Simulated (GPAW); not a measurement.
# Mg K-edge XANES of MgSe (F-43m), part 2 of 3

What does one-electron theory with a core hole give for the Mg K edge of MgSe (F-43m)?

GPAW 26.7.0; X-ray absorption from dipole matrix elements to empty bands, plane-wave PAW LDA.

So far. Step 2 (The field without a hole): The mesh shows a gap of 2.41 eV, so the hole is first treated in a charged cell, without the excited electron. Step 3 (Spectrum without a core hole, Mg atom 2): Main maxima below 24 eV (height): 2.0 eV (0.74), 5.0 eV (2.50), 11.3 eV (1.94), 16.4 eV (1.68) and 23.0 eV (1.12). A K edge sees empty p states on the absorber.

### 5. Spectrum with FCH, Mg atom 2

The holes are 7.3 Å apart. In GPAW the data set carries the hole's charge, so charge=0 means a charged cell and charge=-1 a neutral one. The excited electron is left out and a uniform background balances the charge. After the field has converged, empty bands are computed with the density fixed and the dipole matrix elements are summed.

The input, xas.py:

```python
import numpy as np
from ase import Atoms
from ase.parallel import parprint, paropen
from gpaw import GPAW, PW, FermiDirac, Mixer, MixerDif, setup_paths
from gpaw.test import gen
setup_paths.insert(0, '.')
gen('Mg', name='fch1s', xcname='LDA', corehole=(1, 0, 1), write_xml=True)
from gpaw.mpi import world
world.barrier()

atoms = Atoms('Se6Mg6',
    cell=[[-5.93785539, -2.96892769, -2.96892769],
     [5.93785539, -2.96892769, -2.96892769],
     [-2.96892769, -5.93785539, 2.96892769]],
    scaled_positions=[[0.875, 0.625, 0],
     [0.375, 0.125, 0],
     [0.20833333, 0.625, 0.33333333],
     [0.70833333, 0.125, 0.33333333],
     [0.54166667, 0.625, 0.66666667],
     [0.04166667, 0.125, 0.66666667],
     [0, 0, 0],
     [0.5, 0.5, 0],
     [0.33333333, 0, 0.33333333],
     [0.83333333, 0.5, 0.33333333],
     [0.66666667, 0, 0.66666667],
     [0.16666667, 0.5, 0.66666667]],
    pbc=True)
atoms.calc = calc = GPAW(legacy_gpaw=True, mode=PW(430), xc='LDA', setups={6: 'fch1s'},
    kpts={'size': (2, 2, 2), 'gamma': True}, occupations=FermiDirac(0.02),
    charge=0, mixer=Mixer(0.1, 5, 50), maxiter=150,
    convergence={'density': 0.0001}, txt='scf.txt')
energy = atoms.get_potential_energy() + calc.get_reference_energy()
ef = calc.get_fermi_level()
out = dict(energy=energy, fermi=ef, forces=atoms.get_forces().tolist())
parprint(f'all-electron energy {energy:.4f} eV, Fermi level {ef:.4f} eV')
ev = np.array([[calc.get_eigenvalues(k, s) for k in range(len(calc.get_ibz_k_points()))] for s in range(calc.get_number_of_spins())])
out['homo'], out['lumo'], out['counts'] = ev[ev < ef].max(), ev[ev > ef].min(), sorted(set((ev < ef).sum((0, 2)).tolist()))
out['filled'] = (ev[:, 0] < ef).sum(1).tolist()

from ase.units import Ha
from gpaw.xas import dipole_matrix_elements
nb = int(calc.get_number_of_electrons() / 2) + 189
top, nb = nb, nb + 8 + nb // 12
nscf = calc.fixed_density(kpts={'size': (3, 2, 3), 'gamma': True}, nbands=nb,
    convergence={'bands': top, 'eigenstates': 1e-5}, maxiter=60, txt='nscf.txt')
cell = atoms.cell.array
ops = [cell.T @ U.T @ np.linalg.inv(cell.T) for U in nscf.wfs.kd.symmetry.op_scc]
filled = [48]  # bands filled in the ground state, by spin
E = np.arange(-6, 34, 0.1)
fwhm = np.interp(E, [4, 25], [0.9, 3.5])
Y, X, zero, highest = 0, 0, 1e9, 1e9
for spin in range(nscf.get_number_of_spins()):
    wfs = nscf.wfs
    A = dipole_matrix_elements(wfs.setups[6])
    eps = np.zeros((wfs.kd.nibzkpts, nb))
    d = np.zeros((3, A.shape[1], wfs.kd.nibzkpts, nb), complex)
    for kpt in wfs.kpt_u:
        if kpt.s == spin and 6 in kpt.P_ani:
            eps[kpt.k] = kpt.eps_n * Ha
            d[:, :, kpt.k] = (kpt.weight * wfs.nspins / 2) ** 0.5 * np.inner(A, kpt.P_ani[6])
    world.sum(eps)
    world.sum(d)
    T = np.einsum('amkn,bmkn->abkn', d, d.conj()).real
    T = sum(np.einsum('ai,ijkn,bj->abkn', R, T, R) for R in ops) / len(ops)
    empty = np.ones_like(eps, bool) & (np.arange(nb) >= filled[spin])
    zero, highest = min(zero, eps[empty].min()), min(highest, eps[:, top - 1].min())
    lines = [(eps, T, empty)] if spin == 0 else lines + [(eps, T, empty)]
for eps, T, empty in lines:
    f = np.einsum('aakn->akn', T).reshape(3, -1)
    x = eps.ravel() - zero
    w = np.interp(x, E, fwhm) / 2.35482
    g = np.exp(-0.5 * ((E[:, None] - x) / w) ** 2) / (w * (2 * np.pi) ** 0.5)
    Y = Y + (f * empty.ravel()) @ g.T
    X = X + (f * ~empty.ravel()) @ g.T
out.update(E=E.round(2).tolist(), xas=Y.tolist(), xes=X.tolist(), zero=zero, valid=highest - zero, nk=len(eps), nb=nb)
for i in range(0, len(E), 10):
    parprint(f'{E[i]:7.2f}', *(f'{v:10.3e}' for v in Y[:, i]))
import json
with paropen('out.json', 'w') as f:
    json.dump(out, f)
```

Launch:

```console
$ OMP_NUM_THREADS=1 mpirun -n 4 gpaw python xas.py
```

Numbers of over 12 decimals in the logs are rounded to 6 here.

Log:

```text
Input parameters:
  convergence: {density: 0.0001}
  kpts: {gamma: True,
         size: (2, 2, 2)}
  maxiter: 150
  mixer: {backend: pulay,
          beta: 0.1,
          method: separate,
          nmaxold: 5,
          weight: 50}
  mode: {ecut: 430.0,
         name: pw}
  occupations: {fixmagmom: False,
                name: fermi-dirac,
                width: 0.02}
  setups: {6: fch1s}

Initialize ...

[... PAW data sets ...]

Reference energy: -427350.627987  # eV

Spin-paired calculation

[... convergence settings ...]
Symmetries present (total): 1
  [... symmetry matrices ...]

8 k-points: 2 x 2 x 2 Monkhorst-Pack grid + [1/4,1/4,1/4]
8 k-points in the irreducible part of the Brillouin zone
       k-points in crystal coordinates                weights
   0:     0.00000000    0.00000000    0.00000000          1/8
   1:     0.00000000    0.00000000    0.50000000          1/8
   2:     0.00000000    0.50000000    0.00000000          1/8
   3:     0.00000000    0.50000000    0.50000000          1/8
   4:     0.50000000    0.00000000    0.00000000          1/8
   5:     0.50000000    0.00000000    0.50000000          1/8
   6:     0.50000000    0.50000000    0.00000000          1/8
   7:     0.50000000    0.50000000    0.50000000          1/8

Wave functions: Plane wave expansion
  Cutoff energy: 430.000 eV
  Number of coefficients (min, max): 6334, 6406
  Pulay-stress correction: 0.000000 eV/Ang^3 (de/decut=0.000000)
  Using FFTW library
  Wavefunction extrapolation:
    Improved wavefunction reuse through dual PAW basis

Occupation numbers: Fermi-Dirac:
  width: 0.0200  # eV

Eigensolver
   Davidson(niter=2)

Densities:
  Coarse grid: 35*35*35 grid
  Fine grid: 70*70*70 grid
  Total Charge: 1.000000

Density mixing:
  Method: separate
  Backend: pulay
  Linear mixing parameter: 0.1
  old densities: 5
  Width of damping distribution: 1.1
  Damping of long wavelength oscillations: 50

[... Hamiltonian set-up ...]
Number of atoms: 12
Number of atomic orbitals: 72
Number of bands in calculation: 62
Number of valence electrons: 96
Bands to converge: occupied

... initialized

Initializing position-dependent things.

Density initialized from atomic densities
Creating initial wave functions:
  62 bands from LCAO basis set

                          Mg
                    Se
                 Mg
                      Se
        Mg             Mg
             Se            Se
                        Mg
                  Se
               Mg
                    Se

Atomic positions and initial magnetic moments

Positions:
   0 Se    -1.484464   -4.453392   -4.453392    ( 0.0000,  0.0000,  0.0000)
   1 Se    -1.484464   -1.484464   -1.484464    ( 0.0000,  0.0000,  0.0000)
   2 Se     1.484464   -4.453392   -1.484464    ( 0.0000,  0.0000,  0.0000)
   3 Se    -4.453392   -4.453392   -1.484464    ( 0.0000,  0.0000,  0.0000)
   4 Se    -1.484464   -7.422319   -1.484464    ( 0.0000,  0.0000,  0.0000)
   5 Se    -1.484464   -4.453392    1.484464    ( 0.0000,  0.0000,  0.0000)
   6 Mg     0.000000    0.000000    0.000000    ( 0.0000,  0.0000,  0.0000)
   7 Mg     0.000000   -2.968928   -2.968928    ( 0.0000,  0.0000,  0.0000)
   8 Mg    -2.968928   -2.968928    0.000000    ( 0.0000,  0.0000,  0.0000)
   9 Mg    -2.968928   -5.937855   -2.968928    ( 0.0000,  0.0000,  0.0000)
  10 Mg    -5.937855   -5.937855    0.000000    ( 0.0000,  0.0000,  0.0000)
  11 Mg    -0.000000   -5.937855    0.000000    ( 0.0000,  0.0000,  0.0000)

Unit cell:
           periodic     x           y           z      points  spacing
  1. axis:    yes   -5.937855   -2.968928   -2.968928    35     0.1721
  2. axis:    yes    5.937855   -2.968928   -2.968928    35     0.1959
  3. axis:    yes   -2.968928   -5.937855    2.968928    35     0.1799

  Lengths:   7.272358   7.272358   7.272358
  Angles:   99.594068  60.000000 109.471221

Effective grid spacing dv^(1/3) = 0.1942

iter:   1   -64.536591
iter:   2   -63.490386   -1.01  -1.12
iter:   3   -62.092007   -0.93  -1.20
iter:   4   -62.006300   -1.88  -1.50
iter:   5   -61.991447   -2.23  -1.63
iter:   6   -61.982173c  -2.39  -1.93
iter:   7   -61.961859c  -3.56  -2.28
iter:   8   -61.961939c  -4.27  -2.92
iter:   9   -61.961036c  -4.54  -2.92
iter:  10   -61.961017c  -5.39  -3.47
iter:  11   -61.961003c  -5.71  -3.54
iter:  12   -61.960997c  -6.07  -3.87
iter:  13   -61.960997c  -6.77  -4.05c
iter:  14   -61.960995c  -6.75  -4.11c
iter:  15   -61.960995c  -7.41c -4.61c

Converged after 15 iterations.

Dipole moment: (-2.918610, 8.420220, 8.420220) |e|*Ang

Energy contributions relative to reference atoms: (reference = -427350.627987)

Kinetic:        +28.427887
Potential:      -38.370326
External:        +0.000000
XC:             -51.323649
Entropy (-ST):   -0.000000
Local:           -0.694908
SIC:             +0.000000
--------------------------
Free energy:    -61.960995
Extrapolated:   -61.960995

Showing only first 2 kpts
 Kpt  Band  Eigenvalues  Occupancy
  0    46      1.99280    2.00000
  0    47      2.00058    2.00000
  0    48      3.83856    0.00000
  0    49      5.59593    0.00000

  1    46      1.67069    2.00000
  1    47      1.86487    2.00000
  1    48      4.87679    0.00000
[...]
Fermi level: 2.46486

Gap: 1.838 eV
Transition (v -> c):
  (s=0, k=0, n=47, [0.00, 0.00, 0.00]) -> (s=0, k=0, n=48, [0.00, 0.00, 0.00])
No difference between direct/indirect transitions

Forces in eV/Ang:
  0 Se    0.61154   -0.61498   -0.61498
  1 Se    0.62078    0.59642    0.59642
  2 Se   -0.02888    0.01028    0.03402
  3 Se   -0.57390    0.64534   -0.70348
  4 Se   -0.02888    0.03402    0.01028
  5 Se   -0.57390   -0.70348    0.64534
  6 Mg   -0.05542    0.07923    0.07923
  7 Mg    0.47202   -0.04932   -0.04932
  8 Mg   -0.26742    0.26329    0.25765
  9 Mg    0.04589   -0.39948   -0.11938
 10 Mg   -0.26742    0.25765    0.26329
 11 Mg    0.04589   -0.11938   -0.39948
Scalar-relativistic atomic LDA calculation for Mg (Magnesium, Z=12)
Core hole in 1s state (1s occupation: 1.0)
450 radial gridpoints.
|------------------------------------------------|
|------------------------------------------------|
[... the atom generator's iteration count ...]

Energy contributions:
-------------------------
Kinetic:     +150.936470
XC:           -12.517816
Potential:   -289.511143
-------------------------
Total:       -151.092490

state      eigenvalue         ekin         rmax
-----------------------------------------------
1s^1.0 :   -50.674449    69.724812        0.084
2s^2.0 :    -4.035788    10.031038        0.518
2p^6.0 :    -2.903993     9.772171        0.430
3s^2.0 :    -0.536168     1.258278        2.050
3p^0.0 :    -0.343172     0.932201        2.381
-----------------------------------------------
(units: Bohr and Hartree)

Generating PAW setup
Kinetic energy of the core from tauc = 69.854286
Cutoffs:
rc(s)=2.060
rc(p)=2.050
rc(d)=1.960
rc(vbar)=2.000
rc(comp)=1.950
rc(nct)=2.060

Kinetic energy of the core states: 69.724812
Charge: 1.0
Core electrons: 1.0
Valence electrons: 10.0
Pseudo-core charge: 0.000000
Shape function alpha=2.630
Pseudo-electron charge 2.585279
state    eigenvalue         norm
--------------------------------
2s(2) :    -4.035788     0.092931
3s(2) :    -0.536168     1.052414
2p(6) :    -2.903993     0.049098
3p(0) :    -0.343172     1.000690
*d    :     0.000000
--------------------------------

Diagonalizing with gridspacing h=0.050

state   all-electron     PAW
-------------------------------
2s:      -4.035788    -4.036322
2p:      -2.903993    -2.904657
*d:                   -0.118527
*f:                   -0.020612
-------------------------------
all-electron energy -427412.5890 eV, Fermi level 2.4649 eV
[...]
31.00  6.260e-06  6.449e-06  6.449e-06
  32.00  5.547e-06  6.113e-06  6.113e-06
  33.00  5.100e-06  5.722e-06  5.722e-06
```

Wall time 2.6 min (4 MPI ranks of Arm Neoverse V2, shared host); peak memory 0.4 GiB.

The Mg K spectrum, Mg atom 2, full core hole (charged cell) (energy from the lowest empty level; intensity scaled to a mean of 1 over the first 20 eV):

```
E (eV)  intensity
 -2.00       0.00
 -1.25       0.00
 -0.50       0.00
  0.25       0.01
  1.00       0.27
  1.75       1.30
  2.50       2.26
  3.25       1.46
  4.00       2.28
  4.75       2.28
  5.50       1.01
  6.25       0.81
  7.00       0.95
  7.75       1.03
  8.50       0.85
  9.25       0.73
 10.00       0.88
 10.75       1.03
 11.50       1.08
 12.25       0.98
 13.00       0.78
 13.75       0.65
 14.50       0.63
 15.25       0.70
 16.00       0.80
 16.75       0.86
 17.50       0.85
 18.25       0.80
 19.00       0.74
 19.75       0.68
 20.50       0.63
 21.25       0.61
 22.00       0.62
 22.75       0.62
 23.50       0.61
 24.25       0.59
 25.00       0.56
 25.75       0.54
 26.50       0.56
 27.25       0.59
 28.00       0.62
 28.75       0.65
 29.50       0.67
 30.25       0.68
 31.00       0.67
 31.75       0.63
```

Main maxima below 24 eV (height): 2.4 eV (2.28), 4.4 eV (2.67), 7.7 eV (1.03), 11.4 eV (1.08) and 17.0 eV (0.87). 

The hole costs E(hole) − E(ground) = 1304.66 eV, and the lowest empty level of the hole cell on the spectrum's mesh lies at 3.84 eV, which puts the zero at 1308.50 eV. One term is added: -12.89 eV, since the hole is spin-paired here and a spin-polarised one costs that much less in the free atom (computed apart). The photon energy is then 1295.61 eV. The tabulated edge of the element is 1303 eV. The functional and the charged cell's background leave an error in such absolute values: in the free atom LDA prices this hole 6.5 eV below PBE (computed apart), and PBE is itself good to a few eV.

### 6. Excitation energy, Mg atom 2

With the excited electron kept in the cell the system stays neutral, and the energy difference is an excitation energy by itself. In a small cell that electron takes up a good share of the lowest empty band, or all of one, which shifts the value from the true onset.

Changed against the first core-hole run: core hole to XCH, with the smearing that suits a partly filled band.

The input, scf.py:

```python
import numpy as np
from ase import Atoms
from ase.parallel import parprint, paropen
from gpaw import GPAW, PW, FermiDirac, Mixer, MixerDif, setup_paths
from gpaw.test import gen
setup_paths.insert(0, '.')
gen('Mg', name='fch1s', xcname='LDA', corehole=(1, 0, 1), write_xml=True)
from gpaw.mpi import world
world.barrier()

atoms = Atoms('Se6Mg6',
    cell=[[-5.93785539, -2.96892769, -2.96892769],
     [5.93785539, -2.96892769, -2.96892769],
     [-2.96892769, -5.93785539, 2.96892769]],
    scaled_positions=[[0.875, 0.625, 0],
     [0.375, 0.125, 0],
     [0.20833333, 0.625, 0.33333333],
     [0.70833333, 0.125, 0.33333333],
     [0.54166667, 0.625, 0.66666667],
     [0.04166667, 0.125, 0.66666667],
     [0, 0, 0],
     [0.5, 0.5, 0],
     [0.33333333, 0, 0.33333333],
     [0.83333333, 0.5, 0.33333333],
     [0.66666667, 0, 0.66666667],
     [0.16666667, 0.5, 0.66666667]],
    pbc=True)
atoms.calc = calc = GPAW(legacy_gpaw=True, mode=PW(430), xc='LDA', setups={6: 'fch1s'},
    kpts={'size': (2, 2, 2), 'gamma': True}, occupations=FermiDirac(0.04),
    charge=-1, mixer=Mixer(0.1, 5, 50), maxiter=150,
    convergence={'density': 0.0001}, txt='scf.txt')
energy = atoms.get_potential_energy() + calc.get_reference_energy()
ef = calc.get_fermi_level()
out = dict(energy=energy, fermi=ef, forces=atoms.get_forces().tolist())
parprint(f'all-electron energy {energy:.4f} eV, Fermi level {ef:.4f} eV')
ev = np.array([[calc.get_eigenvalues(k, s) for k in range(len(calc.get_ibz_k_points()))] for s in range(calc.get_number_of_spins())])
out['homo'], out['lumo'], out['counts'] = ev[ev < ef].max(), ev[ev > ef].min(), sorted(set((ev < ef).sum((0, 2)).tolist()))
out['filled'] = (ev[:, 0] < ef).sum(1).tolist()
import json
with paropen('out.json', 'w') as f:
    json.dump(out, f)
```

Launch:

```console
$ OMP_NUM_THREADS=1 mpirun -n 4 gpaw python scf.py
```

Log:

```text
Input parameters:
  charge: -1
  convergence: {density: 0.0001}
  kpts: {gamma: True,
         size: (2, 2, 2)}
  maxiter: 150
  mixer: {backend: pulay,
          beta: 0.1,
          method: separate,
          nmaxold: 5,
          weight: 50}
  mode: {ecut: 430.0,
         name: pw}
  occupations: {fixmagmom: False,
                name: fermi-dirac,
                width: 0.04}
  setups: {6: fch1s}

Initialize ...

[...]
2s(2) :    -4.035788     0.092931
3s(2) :    -0.536168     1.052414
2p(6) :    -2.903993     0.049098
3p(0) :    -0.343172     1.000690
*d    :     0.000000
--------------------------------

Diagonalizing with gridspacing h=0.050

state   all-electron     PAW
-------------------------------
2s:      -4.035788    -4.036322
2p:      -2.903993    -2.904657
*d:                   -0.118527
*f:                   -0.020612
-------------------------------
all-electron energy -427407.9710 eV, Fermi level 4.9051 eV
[key lines of the parts left out:]
Converged after 16 iterations.
Dipole moment: (-2.824694, 8.382083, 8.382083) |e|*Ang
Free energy:    -57.361875
Fermi level: 4.90514
```

Run time: 22 s. Hardware: 4 MPI ranks; peak memory 0.28 GiB; 89 s of CPU time.

The total-energy difference is 1309.28 eV. With the free-atom term of -12.89 eV for this edge, the photon energy is 1296.39 eV.

(Part 2 of 3 ends here.)

[Banner, clock and machine lines of the logs are left out without a mark of their own.]

[Logs are printed without paths, hosts, clocks, repeated set-up lines and the standing remarks that a program may print on its own settings, such as how far it seeks lower states.]

[Hosts, paths, dates, database ids (printed as entryN), source tags and the programs' standing remarks are cut or masked in the printed files.]

[Lists of maxima count a maximum above −3 eV only where it reaches 4 % of the highest in the window and stands out from its surroundings by 2 % of it (1.5 % where it reaches 55 %); shoulders and weaker maxima are passed over, and of the rest the first, up to two pre-edge ones and the few strongest are named.]
